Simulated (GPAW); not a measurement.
# Monolayer H-WS2: surface electronic structure, part 4 of 6

Aim: the bands that angle-resolved photoemission would see on monolayer H-WS2, and the vacuum level. Spin–orbit coupling is left out of the bands unless a step names it.

What experiments report for this system:
- Band energy, valence band top at K above that at Gamma, twist angle 33 deg: 0.31 eV (nano-ARPES; CVD monolayer flake 1 transferred onto epitaxial graphene; 70 K; Strained flake on graphene; this energy difference is strain sensitive and was used to determine the strain from DFT). “Strain and Spin-Orbit Coupling Engineering in Twisted WS2/Graphene Heterobilayer”, 2021, pmc:8625993.
- Band energy, lowest conduction band at K against Fermi level, parabolic extrapolation from 97% of Gamma-K: 0.69 eV (inverse photoemission; single-orientation single layer on Au(111), about 45% coverage; 300 K; Extrapolated to K assuming a parabolic band from 0.71 eV measured nearby; Fermi level reference set by Au(111) substrate). “Spin structure of K valleys in single-layer WS2 on Au(111)”, 2018, arxiv:1807.11235.
- Band energy, valence band maximum at K, binding energy below Fermi level: 1.59 eV (nanoARPES, EDC fit; CVD island on bilayer graphene/SiC; 300 K; Binding energy relative to the Fermi level, dependent on substrate and doping; n-type sample, area also contains bilayer WS2). “Nanoscale patterning of quasiparticle band alignment”, 2019, arxiv:1903.05345.

GPAW 26.7.0; DFT, PBEsol, PAW datasets of GPAW, plane waves, scalar-relativistic.

So far, gap on the k-mesh (eV): step 2 (the crystal that the slab is cut from) 1.44; step 3 (relaxing the atoms) 1.95; step 4 (bands by layer) 1.95.

### Step 5. Core holes

System of this step: WS2. The cell holds 12 atoms: 8 S and 4 W. Its edges and angles: a = 6.282 Å, b = 6.282 Å, c = 18.118 Å, α = 90.0°, β = 90.0°, γ = 120.0°. It derives from WS2. How the cell was made: sheets cut from a layered crystal; 1 sheet. Regions: L1, 4 atoms (4 S); L2, 4 atoms (4 W); L3, 4 atoms (4 S). Vacuum lies along c.

One site of each element is chosen, so the run gives levels and no shifts between sites. Each chosen atom gets a core hole in a self-consistent pass of its own, in a cell repeated 2×2×1 to part the hole from its images.

run.py

```python
import json
import numpy as np
from ase import Atoms
from ase.parallel import paropen
from gpaw import GPAW, PW, FermiDirac, Mixer, MixerDif, setup_paths

setup_paths.insert(0, '.')
atoms = Atoms(['S', 'S', 'S', 'S', 'W', 'W', 'W', 'W', 'S', 'S', 'S', 'S'],
              cell=[[6.28217, 1e-06, 0.0], [-3.141083, 5.44052, 0.0], [0.0, 0.0, 18.118172]],
              scaled_positions=[[0.166667, 0.333333, 0.586534], [0.166667, 0.833333, 0.586534], [0.666667, 0.333333, 0.586534], [0.666667, 0.833333, 0.586534], [0.333333, 0.166667, 0.499995], [0.333333, 0.666667, 0.499995], [0.833333, 0.166667, 0.499995], [0.833333, 0.666667, 0.499995], [0.166667, 0.333333, 0.413461], [0.166667, 0.833333, 0.413461], [0.666667, 0.333333, 0.413461], [0.666667, 0.833333, 0.413461]],
              pbc=(True, True, True))
params = dict(mode=PW(420),
              xc='PBEsol',
              kpts={'size': (6, 6, 1), 'gamma': True},
              occupations=FermiDirac(0.02),
              nbands=-8,
              maxiter=200,
              txt='gs.txt',
              mixer=Mixer(0.05, 8, 80))
atoms.calc = calc = GPAW(**params)
atoms.get_potential_energy()
ef = calc.get_fermi_level()
nk, ns = len(calc.get_ibz_k_points()), calc.get_number_of_spins()
out = dict(free=atoms.get_potential_energy(force_consistent=True), ef=ef, nel=calc.get_number_of_electrons(), cell=atoms.cell[:], frac=atoms.get_scaled_positions(wrap=False),
           eig=[[calc.get_eigenvalues(k, s) for k in range(nk)] for s in range(ns)], forces=atoms.get_forces(apply_constraint=False))
out['v'] = calc.get_electrostatic_potential().mean(axis=(0, 1))
out['site_potential'] = calc.get_atomic_electrostatic_potentials()
e0 = out['free'] + calc.get_reference_energy()
out['levels'] = {}
for i in [0, 4]:
    hole = atoms.copy()
    hole.calc = GPAW(**{**params, 'charge': -1, 'txt': f'hole{i}.txt', 'setups': {**params.get('setups', {}), i: 'hole' + params.get('setups', {}).get(atoms[i].symbol, '')}})
    out['levels'][i] = hole.get_potential_energy(force_consistent=True) + hole.calc.get_reference_energy() - e0
    with paropen('out.json', 'w') as f:
        json.dump(out, f, default=lambda a: a.tolist())
```

Launch:

```bash
$ gpaw-setup -f PBEsol S > setup.log
$ gpaw-setup -f PBEsol W > setup.log
$ gpaw-setup -f PBEsol --core-hole=4f,1.0 --name=hole W > setup.log
$ gpaw-setup -f PBEsol --core-hole=2p,1.0 --name=hole S > setup.log
$ OMP_NUM_THREADS=1 mpirun -n 4 gpaw python run.py > run.log
```

Numbers of over 12 decimals in the logs are rounded to 6 here.

Log:

```text
__  _  _
 | _ |_)|_||  |
 |__||  | ||/\| - 26.7.0

units:  Angstrom and eV
cores:  4
OpenMP: True

Versions:

Paths:

Git-hashes:

OMP_NUM_THREADS: 1

Environment variables:
  GPAW_CPUPY:          False
  GPAW_DEBUG:          False
  GPAW_MPI_BACKEND:    cgpaw
  GPAW_MPI_OPTIONS:    None
  GPAW_NO_C_EXTENSION: False
  GPAW_NO_GPU_MPI:     False
  GPAW_TRACE:          False
  GPAW_USE_GPUS:       False

Input parameters:
  mode=PW(ecut=420.0),
  kpts=MonkhorstPack(size=(6, 6, 1), gamma=True),
  maxiter=200,
  mixer=Pulay(name='pulay', nmaxold=8, beta=0.05, weight=80, sigma=0.015, g_ss=None),
  nbands=-8,
  occupations=Occupations(name='fermi-dirac', width=0.02, fixmagmom=False),
  xc=XC(name='PBEsol')

Diagonalizing LCAO Hamiltonian
Converting LCAO to pw mode

          S      S

            SW     SW

          S    W S    W

            S      S

Atoms  # Å, Bohr magnetons
|    | symbol |         x |        y |         z |    initial magnetic moments |
|----|--------|-----------|----------|-----------|-----------------------------|
|  0 |      S |  0.000004 | 1.813505 | 10.626924 | ( 0.0000,  0.0000,  0.0000) |
|  1 |      S | -1.570538 | 4.533765 | 10.626924 | ( 0.0000,  0.0000,  0.0000) |
|  2 |      S |  3.141089 | 1.813506 | 10.626924 | ( 0.0000,  0.0000,  0.0000) |
|  3 |      S |  1.570547 | 4.533766 | 10.626924 | ( 0.0000,  0.0000,  0.0000) |
|  4 |      W |  1.570540 | 0.906755 |  9.058995 | ( 0.0000,  0.0000,  0.0000) |
|  5 |      W | -0.000002 | 3.627015 |  9.058995 | ( 0.0000,  0.0000,  0.0000) |
|  6 |      W |  4.711625 | 0.906756 |  9.058995 | ( 0.0000,  0.0000,  0.0000) |
|  7 |      W |  3.141083 | 3.627016 |  9.058995 | ( 0.0000,  0.0000,  0.0000) |
|  8 |      S |  0.000004 | 1.813505 |  7.491158 | ( 0.0000,  0.0000,  0.0000) |
|  9 |      S | -1.570538 | 4.533765 |  7.491158 | ( 0.0000,  0.0000,  0.0000) |
| 10 |      S |  3.141089 | 1.813506 |  7.491158 | ( 0.0000,  0.0000,  0.0000) |
| 11 |      S |  1.570547 | 4.533766 |  7.491158 | ( 0.0000,  0.0000,  0.0000) |

Unit cell  # Å
| periodic |         x |        y |         z |   lengths |     angles |
|----------|-----------|----------|-----------|-----------|------------|
|      yes |  6.282170 | 0.000001 |  0.000000 |  6.282170 |  90.000000 |
|      yes | -3.141083 | 5.440520 |  0.000000 |  6.282170 |  90.000000 |
|      yes |  0.000000 | 0.000000 | 18.118172 | 18.118172 | 119.999970 |

Number of symmetries: 1
Symmetry operations  # r_c * U_cc + t_c -> r_c
|   | kind |            matrix            |
|---|------|------------------------------|
| 0 |  E   |  1, 0, 0,  0, 1, 0,  0, 0, 1 |

BZ-sampling:
  Number of BZ points: 36
  Number of IBZ points: 20

  Monkhorst-Pack size: [6, 6, 1]
  Monkhorst-Pack shift: [0.083333, 0.083333, 0.0]

K-points  # in reciprocal-cell coordinates
|     |                                coordinates |     weight |
|-----|--------------------------------------------|------------|
|   0 | (  0.00000000,   0.00000000,   0.00000000) | 0.02777778 |
|   1 | (  0.00000000,   0.16666667,   0.00000000) | 0.05555556 |
|   2 | (  0.00000000,   0.33333333,   0.00000000) | 0.05555556 |
|   3 | (  0.00000000,   0.50000000,   0.00000000) | 0.02777778 |
|   4 | (  0.16666667,  -0.33333333,   0.00000000) | 0.05555556 |
|   5 | (  0.16666667,  -0.16666667,   0.00000000) | 0.05555556 |
|   6 | (  0.16666667,   0.00000000,   0.00000000) | 0.05555556 |
|   7 | (  0.16666667,   0.16666667,   0.00000000) | 0.05555556 |
|   8 | (  0.16666667,   0.33333333,   0.00000000) | 0.05555556 |
|   9 | (  0.16666667,   0.50000000,   0.00000000) | 0.05555556 |
| ... |                                            |            |
|  19 | (  0.50000000,   0.50000000,   0.00000000) | 0.02777778 |

Plane wave coefficients: 12137
Cutoff: 420.0 eV

Spin-components: 1 (collinear spins)
Bands:           60
Projectors:      64
Spin-degeneracy: 2
Datatype:        complex128

  Storage: CPU
  Wave functions: 232_723_200 bytes (58_180_800 per core)
  Projectors: 124_119_040 bytes (31_029_760 per core)

Parallelization:
  kpt:    4
  domain: 1
  band:   1

Density:
  Valence electrons: 104.0
  Components: 1
  Grid points: [30 30 90]
  Charge: 0.0  # |e|

Potential:
  Grid points: [30 30 90]

species:
  S:
    name:    Sulfur
    Z:       16.0
    valence: 6
    core:    10
    charge:  0.0  # [|e|]
    compensation charges:
      type: gauss
      rc: 0.24  # [Å]
      lmax: 2
    cutoffs:
      filter: 1.77  # [Å]
      core: 1.66  # [Å]
    projectors
    | kind |    occ | energy [eV] | rcut [Å] |
    |------|--------|-------------|----------|
    |   3s |  2.000 |     -17.192 |    0.974 |
    |   3p |  4.000 |      -6.978 |    0.979 |
    |    s |        |      10.020 |    0.974 |
    |    p |        |      20.234 |    0.979 |
    |    d |        |       0.000 |    0.900 |

    Using partial waves for S as LCAO basis

  W:
    name:    Tungsten
    Z:       74.0
    valence: 14
    core:    60
    charge:  0.0  # [|e|]
    compensation charges:
      type: gauss
      rc: 0.40  # [Å]
      lmax: 2
    cutoffs:
      filter: 2.36  # [Å]
      core: 3.02  # [Å]
    projectors
    | kind |    occ | energy [eV] | rcut [Å] |
    |------|--------|-------------|----------|
    |   5s |  2.000 |     -78.864 |    1.344 |
    |   6s |  2.000 |      -5.730 |    1.344 |
    |   5p |  6.000 |     -43.252 |    1.355 |
    |   6p |  0.000 |      -1.338 |    1.355 |
    |   5d |  4.000 |      -4.526 |    1.228 |
    |    d |        |      22.686 |    1.228 |

    Using partial waves for W as LCAO basis

Reference energy: -1841292.679333  # eV

eigensolver:
  PPCG
  Converge bands: occupied
  niter=2

density mixing:
  Pulay-Mixer
  Linear mixing parameters: 0.05
  Old densities: 8
  Fourier metric: weight=80, sigma=0.015

occupation numbers:
  Fermi-Dirac:
    width: 0.0200  # eV

poisson solver:
  ecut: 3360.0  # eV

xc functional:
  name: PBEsol with 2 nearest neighbor stencil

Initialization done in: 3.871 s

convergence criteria:
- Maximum [total energy] change in last 3 cyles: 0.0005 eV / valence electron
- Maximum integral of absolute [dens]ity change: 0.0001 electrons / valence electron
- Maximum integral of absolute [eigenst]ate change: 4e-08 eV^2 / valence electron
maximum number of iterations: 200

SCF iterations
|iter     |     time |      energy | eigst |  dens |
|---------|----------|-------------|-------|-------|
|iter:   1|       0s |  -96.406726 | +0.25 |       |
|iter:   2|       7s |  -96.459572 | -1.07 | -1.18 |
|iter:   3|      15s |  -95.504262 | -1.35 | -1.23 |
|iter:   4|      24s |  -95.279751 | -1.59 | -1.43 |
|iter:   5|      32s |  -95.269333 | -2.02 | -1.63 |
|iter:   6|      41s |  -95.269458c| -2.40 | -1.76 |
|iter:   7|      49s |  -95.256467c| -2.39 | -1.99 |
|iter:   8|      57s |  -95.250494c| -3.22 | -2.42 |
|iter:   9|      65s |  -95.249943c| -3.35 | -2.69 |
|iter:  10|      73s |  -95.249047c| -4.23 | -2.76 |
|iter:  11|      80s |  -95.248840c| -4.49 | -3.22 |
|iter:  12|      88s |  -95.248788c| -5.36 | -3.48 |
|iter:  13|      96s |  -95.248781c| -5.47 | -3.78 |
|iter:  14|     104s |  -95.248782c| -6.23 | -4.22c|
|iter:  15|     111s |  -95.248781c| -6.60 | -4.27c|
|iter:  16|     119s |  -95.248781c| -7.04 | -4.59c|
|iter:  17|     127s |  -95.248781c| -7.27 | -4.79c|
|iter:  18|     131s |  -95.248781c| -7.58c| -5.10c|

Converged in 18 steps
SCF loop duration: 138.854 s (7.714 s/step)
Energy contributions relative to reference atoms: (reference = -1841292.679333)

Energy contributions:
  Kinetic:          67.866182
  Coulomb:         -74.546952
  Zero:              0.139645
  External:          0.000000
  Xc:              -88.707655
  Entropy:           0.000000
  Spinorbit:         0.000000
  ----------------------------
  Free energy:     -95.248781
  Extrapolated:    -95.248781

dipole moment: (-1.187708, 0.685758, 0.000104)  # |e|*Ang

Fermi level: -0.102
Eigenvalues  # (at kpt = [0.000, 0.000, 0.000])
| band index |      eig [eV] | occ [0-2] |
|------------|---------------|-----------|
|          0 |       -74.689 |     2.000 |
|        ... |               |           |
|         44 |        -2.537 |     2.000 |
|         45 |        -2.159 |     2.000 |
|         46 |        -2.159 |     2.000 |
|         47 |        -2.159 |     2.000 |
|         48 |        -1.947 |     2.000 |
|         49 |        -1.947 |     2.000 |
|         50 |        -1.947 |     2.000 |
|         51 |        -1.130 |     2.000 |
|         52 |         2.012 |     0.000 |
|         53 |         2.012 |     0.000 |
|         54 |         2.031 |     0.000 |
|         55 |         2.031 |     0.000 |
|         56 |         2.031 |     0.000 |
|         57 |         2.190 |     0.000 |
|         58 |         2.190 |     0.000 |
|         59 |         2.443 |     0.000 |

Gap: 1.954 eV
Transition (v -> c):
  (s=0, k=14, n=51, [0.33, 0.33, 0.00]) -> (s=0, k=14, n=52, [0.33, 0.33, 0.00])
No difference between direct/indirect transitions

Forces  # eV/Ang
|        x |        y |        z |
|----------|----------|----------|
| -0.00007 |  0.00005 |  0.01829 |  # S    0
| -0.00007 |  0.00005 |  0.01829 |  # S    1
| -0.00007 |  0.00005 |  0.01829 |  # S    2
| -0.00007 |  0.00005 |  0.01829 |  # S    3
|  0.00014 | -0.00008 |  0.00154 |  # W    4
|  0.00014 | -0.00008 |  0.00154 |  # W    5
|  0.00014 | -0.00008 |  0.00154 |  # W    6
|  0.00014 | -0.00008 |  0.00154 |  # W    7
| -0.00007 |  0.00005 | -0.01985 |  # S    8
| -0.00007 |  0.00005 | -0.01985 |  # S    9
| -0.00007 |  0.00005 | -0.01985 |  # S   10
| -0.00007 |  0.00005 | -0.01985 |  # S   11

Force computation time: 1.311  # s

timing:  # [seconds]
  Total:  527.024  # ━━━━━━━━━━━━━━━━━━━━━━━━━━━━━━━━━━━━━━━━━━━━━━━━━━━━━━━━
  Init:     3.444  # ╸
  SCF:    138.854  # ━━━━━━━━━━━━━━━
  Forces:   1.311  #

Max RSS: 766.285  # MiB
```

Elapsed: 8.8 min, on 4 MPI ranks of Arm Neoverse V1, shared host; 35 min of CPU time.

Numbers from this step:

| Item | Value |
| --- | --- |
| free energy | -95.2488 eV |

Each level is the free energy with the hole less that without it. The electron stays in the lowest empty state, so these are excitation energies, not binding energies. The hole's nearest image is 6.3 Å away, and the holes carry no spin, so absolute levels are rough.

| atom | region | shell | level (eV) | shift (eV) | j lines (eV) | doubts |
| --- | --- | --- | --- | --- | --- | --- |
| S1 | layer 1 | 2p | 164.06 | - | - | - |
| W5 | layer 2 | 4f | 34.37 | - | - | - |

Levels of p, d and f shells are means over their two j lines, weighted by degeneracy; the splitting comes from the atom's own solve. 

(Part 4 of 6 ends here.)

[Logs are printed without paths, hosts, clocks, repeated set-up lines and the standing remarks that a program may print on its own settings, such as how far it seeks lower states.]

[Hosts, paths, dates, database ids (printed as entryN), source tags and the programs' standing remarks are cut or masked in the printed files.]

[Maps of the electrostatic potential energy from the unnamed code leave out the sawtooth potential of an applied field or a dipole correction, so their vacuum need not be flat; work functions include it.]
